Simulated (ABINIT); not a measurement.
BeS (F-43m): how ε∞ follows the gap

The empty bands of BeS (F-43m) are shifted up rigidly by Δ, and ε∞ is computed for each shift.

It takes space group F-43m (No. 216, cubic). Conventional cell: a = 4.850 Å, b = 4.850 Å, c = 4.850 Å, α = 90.00°, β = 90.00°, γ = 90.00°. S on site c has 4 Be at 2.10 Å as nearest neighbours. Be on site a is surrounded by 4 S at 2.10 Å.

Method: ABINIT 10.8.3, PBE, independent particles, k-mesh 12×12×12, Lorentzian half width 0.04 eV.

Launch of the response step: `optic optic.abi`. The series took 33 s in all, its band step included, on 4 threads of Intel(R) Xeon(R) Processor @ 2.70GHz, with other jobs on the host.

```
Δ (eV)     ε∞
  0.00  5.716
  0.40  5.481
  0.80      ?
  1.20  5.077
  1.60  4.901
  2.00  4.741
```

With one effective transition at E₀ and fixed dipole strength, ε∞ − 1 = A/(E₀ + Δ), so 1/(ε∞ − 1) is linear in Δ.

Working, on the rows shown:

| x = Δ (eV) | y = 1/(ε∞ − 1) |
| --- | --- |
| 0 | 0.212044 |
| 0.4 | 0.223164 |
| 1.2 | 0.245278 |
| 1.6 | 0.256345 |
| 2 | 0.267308 |

Means: x̄ = 1.04, ȳ = 0.24083. Σ(x − x̄)(y − ȳ) = 0.07606, Σ(x − x̄)² = 2.752. Slope = 0.07606 / 2.752 = 0.02764; intercept = ȳ − slope · x̄ = 0.21208. Turned back into ε∞, the line misses the rows shown by at most 0.00088.

Task: Predict the last column of the withheld row from the fit.

Result: At x = 0.8 the line gives y = 0.23419, that is 5.270. The run gave 5.269, so the interpolation is off by 0.00095, 0.1 % of the range in the table.

Refitted with all rows, the slope is 0.02764 and the intercept 0.2121. These give E₀ = intercept/slope = 7.7 eV. Over the first step ε∞ falls by 10 % per eV. The cell comes from an older database entry, whose edges can be off by a per cent or so. Excitons are left out and so are local fields; PBE gaps are as a rule too small. The values come from a sum over the points of one k-mesh and carry its error, which grows as the direct gap shrinks.

[Logs are printed without paths, hosts, clocks, repeated set-up lines and the standing remarks that a program may print on its own settings, such as how far it seeks lower states.]
